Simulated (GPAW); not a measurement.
# CaF2 (Fm-3m): refractive index against wavelength

The refractive index of CaF2 (Fm-3m) below the direct gap (7.15 eV on the mesh) is read from one computed spectrum, n = √(Re ε).

Cell: a, b, c = 3.862, 3.862, 3.862 Å (primitive vectors), 3 atoms.

Method: GPAW 26.7.0, LDA, RPA, k-mesh 10×10×10, local fields up to 50 eV, Lorentzian half width 0.15 eV.

Launch of the response step: `OMP_NUM_THREADS=1 python df.py`. The run took 43 s, its band step included, on 1 thread of Arm Neoverse V1, with other jobs on the host.

```
wavelength (nm)  photon energy E (eV)       n
            532                 2.331  1.5119
            450                 2.755  1.5184
            405                 3.061  1.5239
            365                 3.397  1.5309
            308                 4.025  1.5470
            266                 4.661  1.5683
            248                 4.999       ?
```

In the single-oscillator model n² − 1 = E₀E_d/(E₀² − E²), so 1/(n² − 1) = E₀/E_d − E²/(E₀E_d) is linear in E².

Working, on the rows shown:

| x = E² (eV²) | y = 1/(n² − 1) |
| --- | --- |
| 5.43137 | 0.777701 |
| 7.59115 | 0.765967 |
| 9.37179 | 0.756275 |
| 11.5384 | 0.744239 |
| 16.2043 | 0.717767 |
| 21.7255 | 0.685136 |

Means: x̄ = 11.977, ȳ = 0.74118. Σ(x − x̄)(y − ȳ) = -1.034, Σ(x − x̄)² = 182. Slope = -1.034 / 182 = -0.005681; intercept = ȳ − slope · x̄ = 0.80922. Turned back into n, the line misses the rows shown by at most 0.00045.

Q: What does the fit predict for the withheld row, and how well does it do?

A: At x = 24.994 the line gives y = 0.66723, that is 1.5807. The run gave 1.5822, so the extrapolation is off by 0.0015, 2 % of the range in the table.

Refitted with all rows, the slope is -0.005751 and the intercept 0.8099. These give E₀ = √(intercept/−slope) = 11.87 eV and E_d = E₀/intercept = 14.7 eV; E₀ is 1.7 times the direct gap. The electronic limit at long wavelengths, without lattice vibrations, is n = √(1 + 1/intercept) = 1.495. Excitons are left out; LDA gaps are as a rule too small. The values come from a sum over the points of one k-mesh and carry its error, which grows as the direct gap shrinks. This version of GPAW has incomplete matrix elements in the optical limit, which can lower ε − 1 by up to a tenth where first-row anions or d states rule.

[Logs are printed without paths, hosts, clocks, repeated set-up lines and the standing remarks that a program may print on its own settings, such as how far it seeks lower states.]
